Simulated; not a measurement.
# YbH2 (Fm-3m): phonons and vibrational spectra

How does YbH2 (Fm-3m) vibrate, and is this structure a minimum?

Main program and level: unnamed code; DFT PBEsol, scalar-relativistic, plane waves, PAW.

## 1. Starting point

It takes space group Fm-3m (No. 225, cubic). The conventional cell has a = 5.260 Å, b = 5.260 Å, c = 5.260 Å, α = 90.00°, β = 90.00°, γ = 90.00°. Nearest to Yb lie 8 H at 2.28 Å. Nearest to H lie 4 Yb at 2.28 Å. Farther neighbours are not listed.

## 2. Bringing the structure to rest

The cell and atoms are relaxed, since residual forces and stress would shift the frequencies.

Contents of input.yaml:

```yaml
crystal:
  lattice:
    - [0.0, 2.63, 2.63]
    - [2.63, 0.0, 2.63]
    - [2.63, 2.63, 0.0]
  atoms:
    - { symbol: Yb, position: [0.0, 0.0, 0.0] }
    - { symbol: H, position: [0.25, 0.25, 0.25] }
    - { symbol: H, position: [0.75, 0.75, 0.75] }
kpoints:
  mp_grid: { grid: [14, 14, 14] }
hamiltonian:
  xc: pbesol
scf:
  occupations: { method: gaussian, width: 0.1 }
output:
  forces: true
  stress: true
  eigenvalues: true
  write_density: true
  write_potential: true
  elf: true
  volumetric_format: npy
relax:
  adjacent_minimum: "off"
  f_tol: 0.005
  max_steps: 80
  cell: { stress_tol: 0.05 }
```

Run with:

```bash
$ dft run input.yaml --threads 8 --pin off --max-ram 14336MiB --backend cpu --events-out ev --progress --plain --runs-dir out
```

Numbers of over 12 decimals in the logs are rounded to 6 here.

The program printed:

```text
Engine: dft, x86_64-unknown-linux-gnu
Pseudopotentials: kind: paw
Pseudopotential: Yb, paw, valence charge 24, recommended cutoff 420 eV (normal), Yb.paw
Pseudopotential: H, paw, valence charge 1, recommended cutoff 420 eV (normal), H.paw
Functional definition: PBEsol
  exchange = pbesol_x
  correlation = pbesol_c
Crystal: 3 atoms, lattice volume = 36.383 Å³
Basis set: ecut = 420 eV, 725 PW (Γ), exchange–correlation on 50×50×50 points (8 copies of the dense FFT grid, shifted against one another)
Bands: 17, of which v1, the nominal top of the filled ones, is band 13 counted from 1 (12 counted from 0)
Symmetry: 48 space group operations
Space group: Fm-3m (ITA 225), of the structure as read, at distance tolerance 3.3e-5 Å
k-points: 104 of 2744
Non-local potential: Yb, projectors of the file, l = 0: 3, l = 1: 2, l = 2: 2, l = 3: 3
Non-local potential: H, projectors of the file, l = 0: 2, l = 1: 1
PAW form: soft (Blöchl's): semilocal exchange-correlation on the pseudo side does not see the compensation charge
PAW frozen core: Yb, regenerated for the run's functional, and the local potential with it (the file was generated under x = pbe(κ = 0.804, μ = 0.219515), c = pbe(β = 0.066725))
PAW one-centre angular grid: Yb, 590 points (default); XC on 64 Gauss nodes
PAW one-centre angular grid: H, 110 points (default); XC on 64 Gauss nodes
Initial density: superposition of atomic densities (neutral atoms: chi_scale 0, normalization atom), corrected by the library's trained network
Initial wavefunctions: pseudopotential atomic-orbital guess
Functional: x = pbesol(κ = 0.804, μ = 0.123457), c = pbesol(β = 0.046)
SCF iter   1: F=—  HF=-13709.666406 eV  |F-HF|=—  |Δ(HF+E_count)|=         —  Δρ=8.45e-3  dr2=1.90e-2  ethr=1.77e-3  ⟨swp⟩=5.4  Hψ=8527  notcnv=0
preconditioner: auto → Kerker (q_TF=auto, 2.580 Å⁻¹)  [metal: Δε(μ)=0.017 eV  Ē_g=10.863 eV  σ=0.100 eV  W_gap=0.10  n_scr=14 (ndim 8)  ℏωp=30.2 eV  f_vac=0.000  D(μ)=1.77/eV (n_scr^D=14)]
SCF iter   2: F=—  HF=-13709.660754 eV  |F-HF|=—  |Δ(HF+E_count)|=   5.65e-3  Δρ=4.90e-3  dr2=7.05e-3  ethr=7.31e-5  ⟨swp⟩=1.8  Hψ=3457  notcnv=0
SCF iter   3: F=—  HF=-13709.658292 eV  |F-HF|=—  |Δ(HF+E_count)|=   2.46e-3  Δρ=5.36e-4  dr2=9.03e-5  ethr=2.71e-5  ⟨swp⟩=2.1  Hψ=2202  notcnv=0
SCF iter   4: F=—  HF=-13709.658333 eV  |F-HF|=—  |Δ(HF+E_count)|=   4.11e-5  Δρ=3.28e-4  dr2=2.58e-5  ethr=3.47e-7  ⟨swp⟩=2.1  Hψ=2919  notcnv=0
SCF iter   5: F=—  HF=-13709.658333 eV  |F-HF|=—  |Δ(HF+E_count)|=   1.70e-7  Δρ=1.39e-4  dr2=7.17e-6  ethr=9.94e-8  ⟨swp⟩=2.0  Hψ=2532  notcnv=0
SCF iter   6: F=—  HF=-13709.658334 eV  |F-HF|=—  |Δ(HF+E_count)|=   1.17e-6  Δρ=4.04e-5  dr2=7.04e-7  ethr=2.76e-8  ⟨swp⟩=2.4  Hψ=2799  notcnv=0
SCF iter   7: F=-13709.658334 eV  HF=-13709.658334 eV  |F-HF|=4.07e-8  |Δ(HF+E_count)|=   1.13e-8  Δρ=1.15e-5  dr2=7.47e-8  ethr=3.85e-10  ⟨swp⟩=10.5  Hψ=14694  notcnv=0
SCF 1 converged in 7 iterations: F = -13709.658334 eV  dr2 = 7.47e-8
  greatest PAW one-centre occupation: 0.997 electrons in one spin orbital (limit 2), on the Yb atom at site 0 (counted from 0), in its partial waves of l = 0
relax step   1: F+E_penalty+E_count = -13709.65833430 eV  Δ(F+E_penalty+E_count) = +0.000e0 eV  max|allowed force component| = 4.819e-20 eV/Å  Δτ_max = 0.0000 Å  P = -3.217 GPa  Ω = 36.383 Å³  (7 SCF iters, dr2 threshold 1.00e-7 eV, accepted)
Crystal: 3 atoms, lattice volume = 32.367 Å³
Basis set: ecut = 420 eV, 609 PW (Γ), exchange–correlation on 50×50×50 points (8 copies of the dense FFT grid, shifted against one another)
Initial density: handed on by an earlier stage of this run
Initial wavefunctions: those handed on with the density
SCF iter   1: F=—  HF=-13709.776134 eV  |F-HF|=—  |Δ(HF+E_count)|=         —  Δρ=6.48e-2  dr2=1.13e0  ethr=3.10e-3  ⟨swp⟩=5.6  Hψ=9926  notcnv=0
preconditioner: auto → Kerker (q_TF=auto, 2.630 Å⁻¹)  [metal: Δε(μ)=0.002 eV  Ē_g=10.957 eV  σ=0.100 eV  W_gap=0.01  n_scr=14 (ndim 8)  ℏωp=32.0 eV  f_vac=0.000  D(μ)=5.02/eV (n_scr^D=64)]
SCF iter   2: F=—  HF=-13709.692035 eV  |F-HF|=—  |Δ(HF+E_count)|=   8.41e-2  Δρ=2.85e-2  dr2=2.29e-1  ethr=3.10e-3  ⟨swp⟩=1.8  Hψ=2777  notcnv=0
SCF iter   3: F=—  HF=-13709.670480 eV  |F-HF|=—  |Δ(HF+E_count)|=   2.16e-2  Δρ=1.52e-2  dr2=7.18e-2  ethr=8.82e-4  ⟨swp⟩=2.0  Hψ=2470  notcnv=0  defer=1
SCF iter   4: F=—  HF=-13709.660650 eV  |F-HF|=—  |Δ(HF+E_count)|=   9.83e-3  Δρ=2.16e-3  dr2=2.07e-3  ethr=2.76e-4  ⟨swp⟩=1.7  Hψ=2247  notcnv=0  defer=1
SCF iter   5: F=—  HF=-13709.661121 eV  |F-HF|=—  |Δ(HF+E_count)|=   4.71e-4  Δρ=1.73e-3  dr2=8.62e-4  ethr=7.95e-6  ⟨swp⟩=2.0  Hψ=3850  notcnv=0  defer=3
SCF iter   6: F=—  HF=-13709.660960 eV  |F-HF|=—  |Δ(HF+E_count)|=   1.60e-4  Δρ=5.56e-4  dr2=1.11e-4  ethr=3.32e-6  ⟨swp⟩=1.7  Hψ=2399  notcnv=0  defer=3
SCF iter   7: F=—  HF=-13709.660938 eV  |F-HF|=—  |Δ(HF+E_count)|=   2.23e-5  Δρ=3.13e-4  dr2=2.38e-5  ethr=4.26e-7  ⟨swp⟩=2.0  Hψ=2943  notcnv=0  defer=3
SCF iter   8: F=—  HF=-13709.660934 eV  |F-HF|=—  |Δ(HF+E_count)|=   3.68e-6  Δρ=6.86e-5  dr2=1.04e-6  ethr=9.16e-8  ⟨swp⟩=1.9  Hψ=1903  notcnv=0  defer=3
SCF iter   9: F=—  HF=-13709.660934 eV  |F-HF|=—  |Δ(HF+E_count)|=   2.22e-7  Δρ=1.88e-5  dr2=1.11e-7  ethr=1.15e-9  ⟨swp⟩=12.1  Hψ=16482  notcnv=0
SCF iter  10: F=-13709.660934 eV  HF=-13709.660934 eV  |F-HF|=4.07e-8  |Δ(HF+E_count)|=   2.49e-7  Δρ=9.14e-6  dr2=2.69e-8  ethr=4.29e-10  ⟨swp⟩=11.0  Hψ=14897  notcnv=0
SCF 2 converged in 10 iterations: F = -13709.660934 eV  dr2 = 2.69e-8
  Residual-converged pass: ⟨swp⟩=1.0  Hψ=2189  notcnv=0  max |occ|·‖R‖ = 7.1e-9 eV (tolerance 1.0e-8 eV)  dr2=2.69e-8  dr2_onsite=9.02e-8  max |Δocc| = 5.1e-11
relax step   2: F+E_penalty+E_count = -13709.66093389 eV  Δ(F+E_penalty+E_count) = -2.600e-3 eV  max|allowed force component| = 1.988e-19 eV/Å  Δτ_max = 0.0000 Å  P = +3.968 GPa  Ω = 32.367 Å³  energy of the carried Pulay correction = +3.172e-3 eV  (10 SCF iters, dr2 threshold 3.00e-7 eV, rejected (line search))
Crystal: 3 atoms, lattice volume = 34.468 Å³
Basis set: ecut = 420 eV, 645 PW (Γ), exchange–correlation on 50×50×50 points (8 copies of the dense FFT grid, shifted against one another)
iter 1 solved again at ethr=1.04e-3 eV; its pass at ethr=3.10e-3 eV (dr2=2.71e-1 eV) is discarded
SCF iter   1: F=—  HF=-13709.718875 eV  |F-HF|=—  |Δ(HF+E_count)|=         —  Δρ=3.08e-2  dr2=2.77e-1  ethr=1.04e-3  ⟨swp⟩=1.1  Hψ=11667  notcnv=0
preconditioner: auto → Kerker (q_TF=auto, 2.603 Å⁻¹)  [metal: Δε(μ)=0.022 eV  Ē_g=11.196 eV  σ=0.100 eV  W_gap=0.12  n_scr=14 (ndim 8)  ℏωp=31.0 eV  f_vac=0.000  D(μ)=0.93/eV (n_scr^D=8)]
SCF iter   2: F=—  HF=-13709.687538 eV  |F-HF|=—  |Δ(HF+E_count)|=   3.13e-2  Δρ=1.05e-2  dr2=3.59e-2  ethr=1.04e-3  ⟨swp⟩=2.3  Hψ=2391  notcnv=0
SCF iter   3: F=—  HF=-13709.682573 eV  |F-HF|=—  |Δ(HF+E_count)|=   4.96e-3  Δρ=2.80e-3  dr2=3.57e-3  ethr=1.38e-4  ⟨swp⟩=1.2  Hψ=2741  notcnv=0
SCF iter   4: F=—  HF=-13709.681582 eV  |F-HF|=—  |Δ(HF+E_count)|=   9.91e-4  Δρ=8.22e-4  dr2=2.69e-4  ethr=1.37e-5  ⟨swp⟩=2.0  Hψ=2893  notcnv=0
SCF iter   5: F=—  HF=-13709.681739 eV  |F-HF|=—  |Δ(HF+E_count)|=   1.56e-4  Δρ=6.73e-4  dr2=1.61e-4  ethr=1.03e-6  ⟨swp⟩=2.0  Hψ=3124  notcnv=0
SCF iter   6: F=—  HF=-13709.681723 eV  |F-HF|=—  |Δ(HF+E_count)|=   1.58e-5  Δρ=2.68e-4  dr2=1.67e-5  ethr=6.18e-7  ⟨swp⟩=2.0  Hψ=2516  notcnv=0
SCF iter   7: F=—  HF=-13709.681719 eV  |F-HF|=—  |Δ(HF+E_count)|=   3.60e-6  Δρ=1.18e-4  dr2=3.74e-6  ethr=6.42e-8  ⟨swp⟩=2.0  Hψ=2543  notcnv=0
SCF iter   8: F=—  HF=-13709.681719 eV  |F-HF|=—  |Δ(HF+E_count)|=   3.35e-7  Δρ=1.25e-5  dr2=4.78e-8  ethr=1.44e-8  ⟨swp⟩=3.0  Hψ=3312  notcnv=0
SCF iter   9: F=—  HF=-13709.681719 eV  |F-HF|=—  |Δ(HF+E_count)|=   1.41e-7  Δρ=6.53e-6  dr2=1.46e-8  ethr=1.84e-10  ⟨swp⟩=1.8  Hψ=2180  notcnv=0
SCF iter  10: F=—  HF=-13709.681719 eV  |F-HF|=—  |Δ(HF+E_count)|=   1.36e-9  Δρ=8.66e-7  dr2=1.73e-10  ethr=5.61e-11  ⟨swp⟩=2.4  Hψ=2760  notcnv=0
SCF iter  11: F=—  HF=-13709.681719 eV  |F-HF|=—  |Δ(HF+E_count)|=  9.09e-12  Δρ=3.64e-7  dr2=3.80e-11  ethr=1.00e-12  ⟨swp⟩=7.4  Hψ=10184  notcnv=0
SCF iter  12: F=-13709.681719 eV  HF=-13709.681719 eV  |F-HF|=3.64e-12  |Δ(HF+E_count)|=  1.82e-12  Δρ=7.28e-8  dr2=1.52e-12  ethr=1.00e-12  ⟨swp⟩=6.0  Hψ=8479  notcnv=0
SCF 3 converged in 12 iterations: F = -13709.681719 eV  dr2 = 1.52e-12
relax step   3: F+E_penalty+E_count = -13709.68171865 eV  Δ(F+E_penalty+E_count) = -2.338e-2 eV  max|allowed force component| = 2.409e-19 eV/Å  Δτ_max = 0.0000 Å  P = -0.316 GPa  Ω = 34.468 Å³  energy of the carried Pulay correction = +1.468e-3 eV  (12 SCF iters, accepted)
[...]
relax step   4: F+E_penalty+E_count = -13709.68203252 eV  Δ(F+E_penalty+E_count) = -3.139e-4 eV  max|allowed force component| = 1.506e-19 eV/Å  Δτ_max = 0.0000 Å  P = -0.010 GPa  Ω = 34.294 Å³  energy of the carried Pulay correction = +1.604e-3 eV  (6 SCF iters, dr2 threshold 2.49e-7 eV, accepted)
Initial wavefunctions: pseudopotential atomic-orbital guess (no wavefunctions were taken with the density)
iter 1 solved again at ethr=2.53e-9 eV; its pass at ethr=3.10e-3 eV (dr2=6.57e-7 eV) is discarded
SCF iter   1: F=—  HF=-13709.680649 eV  |F-HF|=—  |Δ(HF+E_count)|=         —  Δρ=1.33e-4  dr2=6.75e-7  ethr=2.53e-9  ⟨swp⟩=5.6  Hψ=16716  notcnv=0
preconditioner: auto → Kerker (q_TF=auto, 2.605 Å⁻¹)  [metal: Δε(μ)=0.010 eV  Ē_g=11.043 eV  σ=0.100 eV  W_gap=0.06  n_scr=14 (ndim 8)  ℏωp=31.1 eV  f_vac=0.000  D(μ)=1.83/eV (n_scr^D=14)]
SCF iter   2: F=—  HF=-13709.680651 eV  |F-HF|=—  |Δ(HF+E_count)|=   1.04e-6  Δρ=7.70e-5  dr2=4.19e-7  ethr=2.53e-9  ⟨swp⟩=3.0  Hψ=3297  notcnv=0
SCF iter   3: F=—  HF=-13709.680651 eV  |F-HF|=—  |Δ(HF+E_count)|=   4.80e-7  Δρ=1.14e-5  dr2=4.20e-8  ethr=1.61e-9  ⟨swp⟩=2.0  Hψ=2708  notcnv=0
SCF iter   4: F=—  HF=-13709.680651 eV  |F-HF|=—  |Δ(HF+E_count)|=   3.56e-8  Δρ=2.42e-6  dr2=5.40e-10  ethr=1.61e-10  ⟨swp⟩=2.9  Hψ=3168  notcnv=0
SCF iter   5: F=—  HF=-13709.680651 eV  |F-HF|=—  |Δ(HF+E_count)|=  6.51e-10  Δρ=5.52e-7  dr2=1.34e-10  ethr=2.08e-12  ⟨swp⟩=2.1  Hψ=3193  notcnv=0
SCF iter   6: F=—  HF=-13709.680651 eV  |F-HF|=—  |Δ(HF+E_count)|=  1.09e-11  Δρ=2.60e-7  dr2=3.73e-11  ethr=1.00e-12  ⟨swp⟩=1.0  Hψ=1774  notcnv=0
SCF iter   7: F=-13709.680651 eV  HF=-13709.680651 eV  |F-HF|=1.82e-12  |Δ(HF+E_count)|=    0.00e0  Δρ=5.84e-8  dr2=1.37e-12  ethr=1.00e-12  ⟨swp⟩=6.7  Hψ=9120  notcnv=0
SCF 5 converged in 7 iterations: F = -13709.680651 eV  dr2 = 1.37e-12
relax step   5: F+E_penalty+E_count = -13709.68065104 eV  Δ(F+E_penalty+E_count) = +1.381e-3 eV  max|allowed force component| = 1.927e-19 eV/Å  Δτ_max = 0.0000 Å  P = -0.045 GPa  Ω = 34.294 Å³  stress off target by 4.46e-2 GPa  SCF on the basis re-selected at this cell (its energy is not comparable with the rows above)  (7 SCF iters)
basis re-selected at this cell: Δ(F+E_penalty+E_count) = +1.381e-3 eV, ΔP = -0.035 GPa vs the last step (what re-selecting the basis moved, of the pressure what is left beyond the Pulay correction that the steps carried, after the strain that the cell walked since its last selection, with what the two solves' SCF thresholds leave and, on support functions, any second-order correction that the steps lacked; it is no m [...]
SCF converged after 7 iterations
Free energy (F): -13709.680651 eV
Harris-Foulkes:  -13709.680651 eV  (|F-HF|=1.82e-12)
Internal energy: -13709.671470 eV  (E = F + TS)
E sigma→0 (E₀):  -13709.676061 eV
Entropy (-TS):   -0.009181 eV (-3.060 meV/atom)
Fermi energy:    11.288378 eV
--- Per-component energies (eV) ---
  E_band       = 29.177088
  E_kinetic    = 389.262151
  E_local      = -6042.556570  (includes V_loc(G=0)·N_el)
  E_nonlocal   = 544.780533
  E_hartree    = 2622.160921
  E_xc         = -183.435680
  E_vxc        = -230.684259  (∫ρ·V_xc dr)
  E_paw        = -7230.952078  (= ΣΔE_a)
  E_vpaw       = 124.055731  (= ΣTr[D̂ρ^β])
  E_aug_tail   = -0.002251  (compensation charges beyond the density's cutoff)
  E_ewald      = -3810.057690
  E_core_change = 1.129194  (= ΣΔE_core)
  E_smearing   = -0.009181  (= −TS)
  E_closure    = 0.000000  (closes the sum)
  Σ components = -13709.680651   (vs F -13709.680651, Δ=0.00e0)
--- Forces (eV/Å), atoms counted from 1 ---
  atom   1  Yb     0.00000000    -0.00000000    -0.00000000
  atom   2  H      0.00000000     0.00000000     0.00000000
  atom   3  H     -0.00000000    -0.00000000    -0.00000000
  max |Σ_I F_I| component: 7.23e-20 eV/Å
--- Stress (GPa, compression-positive) ---
       -0.044608      -0.000000      -0.000000
        0.000000      -0.044608       0.000000
       -0.000000       0.000000      -0.044608
  P = ⅓ Tr σ = -0.0446 GPa (-0.446 kbar)
--- Band table (eV; the first three rows and the last of 104) ---
  k-point 0: bands = [... 9 lower, 11.0770, 11.0770, 11.0770, 12.5142, 13.9552, 13.9552, 13.9552, 16.8432]
  k-point 1: bands = [... 9 lower, 11.0689, 11.0689, 11.0772, 12.1143, 14.0245, 14.0245, 14.5975, 16.7495]
  k-point 2: bands = [... 9 lower, 11.0485, 11.0485, 11.0777, 11.6308, 14.1924, 14.1924, 15.7430, 16.5658]
  k-point 103: bands = [... 9 lower, 10.9715, 11.0150, 11.0653, 11.0919, 11.3174, 14.2783, 18.7444, 18.8126]
--- Relaxed structure (4 steps of the walk, 3 accepted, 1 SCFs on fresh bases) ---
  F+E_penalty+E_count = -13709.68065104 eV   max|allowed force component| = 1.927e-19 eV/Å   (the final SCF, on the basis selected at the relaxed cell)
  cell:  # Å, volume = 34.2945 Å³
    - [0, 2.578684, 2.578684]
    - [2.578684, 0, 2.578684]
    - [2.578684, 2.578684, 0]
  atoms:
    - { symbol: Yb, position: [0, 0, 0] }
    - { symbol: H, position: [0.25, 0.25, 0.25] }
    - { symbol: H, position: [0.750000, 0.750000, 0.750000] }
```

The job ended after 4 s (8 threads of Intel Xeon Platinum 8488C (Sapphire Rapids), shared host; peak memory 0.51 GiB; 24 s of CPU time).

Step by step:

| step | energy less that of the first step (eV) | largest force component (eV/Å) | pressure (GPa) | volume (Å³) |
| --- | --- | --- | --- | --- |
| 1 | 0.0000 | 0.0000 | -3.22 | 36.38 |
| 2 | -0.0026 | 0.0000 | 3.97 | 32.37 |
| 3 | -0.0234 | 0.0000 | -0.32 | 34.47 |
| 4 | -0.0237 | 0.0000 | -0.01 | 34.29 |
| 5* | -0.0223 | 0.0000 | -0.04 | 34.29 |

Relaxation steps marked * repeat the geometry before them on a plane-wave basis chosen anew for their cell, so energy and pressure can jump there. Relaxation step 2 was tried and not accepted.

The run keeps the 48 symmetry operations that it works with, so distortions that break them were not tested.

| conventional cell, symmetrised | before | after | change |
| --- | --- | --- | --- |
| a (Å) | 5.260 | 5.157 | -2.0 % |
| b (Å) | 5.260 | 5.157 | -2.0 % |
| c (Å) | 5.260 | 5.157 | -2.0 % |
| volume (Å³/atom) | 12.13 | 11.43 | -5.7 % |

The relaxed structure:

```xyz
3
Lattice="0.0000 2.5787 2.5787 2.5787 0.0000 2.5787 2.5787 2.5787 0.0000" Properties=species:S:1:pos:R:3 pbc="T T T"
Yb    0.0000    0.0000    0.0000
H     1.2893    1.2893    1.2893
H     3.8680    3.8680    3.8680
```

This step gave:

```
pressure          : -0.04461 GPa
volume per atom   : 11.43 Å³
gap on the k-mesh : 0 eV
```

Electrostatic potential energy in the ac plane of a cell with a along [110], b along [-110] and c along [001] of the cube at fractional y = 0.500, with atoms of Yb and H within 0.2 Å of it. With pseudopotentials it is smooth inside the atoms' cores, unlike the true potential.

Ten even steps from '0' (-49 eV) to '9' (14 eV), each cell a mean:
```
99999999999999999999
99999999999999999999
58999999975899999997
28998889952899888995
89875568988987556898
99741136899974113689
99620015899962001589
99730015899973001589
99853247999985324799
58987678975898767897
28999999952899999995
89999999988999999998
99999999999999999999
99999999999999999999
```
Columns run along a (7.3 Å; values clipped at the 3rd and 97th percentile), rows up along c (5.2 Å), edges of the conventional cell, whose origin can differ from the input's. Atoms in or near the plane, at fractional coordinates: Yb at (0.25, 0.50), Yb at (0.75, 0.50), H at (0.00, 0.75), H at (0.50, 0.75), H at (0.00, 0.25), H at (0.50, 0.25).

Valence density in the ac plane of a cell with a along [110], b along [-110] and c along [001] of the cube at fractional y = 0.500, with atoms of Yb and H within 0.2 Å of it. It is the smooth field of the valence electrons, not physical close to the nuclei.

Ten steps, logarithmic in the rise over the least value, from '_' (0 e/Å³) to '@' (33 e/Å³), each cell a mean:
```
________________________________________
..________________....________________..
::..____________..::::..____________..::
--::____________..::--::____________..::
::....::--==::......::....::--==::......
____..==####**::..______..==####**::..__
____::**@@@@%%==..______::**@@@@%%==..__
____::++%%@@##--..______::++%%@@##--..__
......--++**==::..........--++**==::....
::......::::......::::......::::......::
--::____________..::--::____________..::
::..______________..::..______________..
________________________________________
________________________________________
```
Columns run along a (7.3 Å), rows up along c (5.2 Å), edges of the conventional cell, whose origin can differ from the input's. Atoms in or near the plane, at fractional coordinates: Yb at (0.25, 0.50), Yb at (0.75, 0.50), H at (0.00, 0.75), H at (0.50, 0.75), H at (0.00, 0.25), H at (0.50, 0.25).

ELF in the ac plane of a cell with a along [110], b along [-110] and c along [001] of the cube at fractional y = 0.500, with atoms of Yb and H within 0.2 Å of it. It is the smooth field of the valence electrons, not physical close to the nuclei.

Ten even steps from '_' (0.06) to '@' (1.00), each cell a mean:
```
--::..............::--::..............::
%%##==..____..::**%%%%##==..____..::**%%
@@@@**..______--%%@@@@@@**..______--%%@@
@@@@==________::##@@@@@@==________::##@@
@@**..::==++--..==%%@@**..::==++--..==%%
++::..++####**--..==++::..++####**--..==
..__--####**##++..__..__--####**##++..__
::..::**######==__..::..::**######==__..
%%==..==**##++::::**%%==..==**##++::::**
@@%%--..::::....**@@@@%%--..::::....**@@
@@@@++..______::%%@@@@@@++..______::%%@@
@@@@++..______--##@@@@@@++..______--##@@
**++::..____..::==++**++::..____..::==++
......__......__..........__......__....
```
Columns run along a (7.3 Å), rows up along c (5.2 Å), edges of the conventional cell, whose origin can differ from the input's. Atoms in or near the plane, at fractional coordinates: Yb at (0.25, 0.50), Yb at (0.75, 0.50), H at (0.00, 0.75), H at (0.50, 0.75), H at (0.00, 0.25), H at (0.50, 0.25).

In this step the volume went from 12.13 to 11.43 Å³/atom.

(Part 1 of 3 ends here.)

[Logs are printed without paths, hosts, clocks, repeated set-up lines and the standing remarks that a program may print on its own settings, such as how far it seeks lower states.]

[Hosts, paths, dates, database ids (printed as entryN), source tags and the programs' standing remarks are cut or masked in the printed files.]
